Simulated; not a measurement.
In doubt: one-shot GW on d or f shells is unsure, so the values of those runs are not to be relied on.

Rows from a G0W0 calculation on KSrCeSbO6 (F-43m) (G0W0 on PBE+U, plane waves, PAW; PAW set soft_1; 2×2×2 mesh, 632 empty bands, screening to 150 eV, PAW set soft_1 files), in eV. Spin-orbit coupling is left out.

```csv
row,k,band,start,Σx,Σc at the solution,Vxc
A,Γ,c1,10.704,-24.416,-10.544,-36.117
B,"(0.000, 0.000, -0.500)",v1,7.583,-25.781,4.776,-20.238
C,Γ,v1,7.989,-26.120,4.819,-20.606
D,"(0.000, 0.000, -0.500)",c2,10.682,-23.828,-11.232,-36.100
E,"(0.000, 0.000, -0.500)",v2,7.486,-25.439,4.598,-20.097
F,"(0.000, 0.000, -0.500)",c1,10.316,-24.147,-10.151,-35.501
```

**Question.** Give the quasiparticle energies and the shift of each level.

The quasiparticle equation reads E = start + Σx + Σc(E) − Vxc.

```csv
row,E (eV),shift (eV)
A,11.861,+1.156
B,6.816,−0.767
C,7.295,−0.695
D,11.723,+1.041
E,6.743,−0.744
F,11.518,+1.202
```

Limits: not at the basis limit; f levels unsure; no spin polarisation; f levels unsure; no spin-orbit coupling; coarse k mesh.

The run (G0W0, PBE+U, KSrCeSbO6, 10 atoms, k-mesh 2×2×2, cutoff 420 eV, 632 empty bands, screening cutoff 150 eV, contour deformation) took 13 s on 1 × NVIDIA H100 80GB HBM3 (shared by up to 6 runs) with 2 threads of AMD EPYC 7R13 (Zen 3), shared host.

[Paths, hosts, dates, memory and timing lines, banners, echoed tables and standing remarks are left out of the program output.]

[Logs are printed without paths, hosts, clocks, repeated set-up lines and the standing remarks that a program may print on its own settings, such as how far it seeks lower states.]

[Runs of the session that timed out or met a known fault of the program may be left out.]

[Cells called generated may have been cut or substituted from an entry of the Crystallography Open Database or the Materials Project.]

[Hosts, paths, dates, database ids (printed as entryN), source tags and the programs' standing remarks are cut or masked in the printed files.]
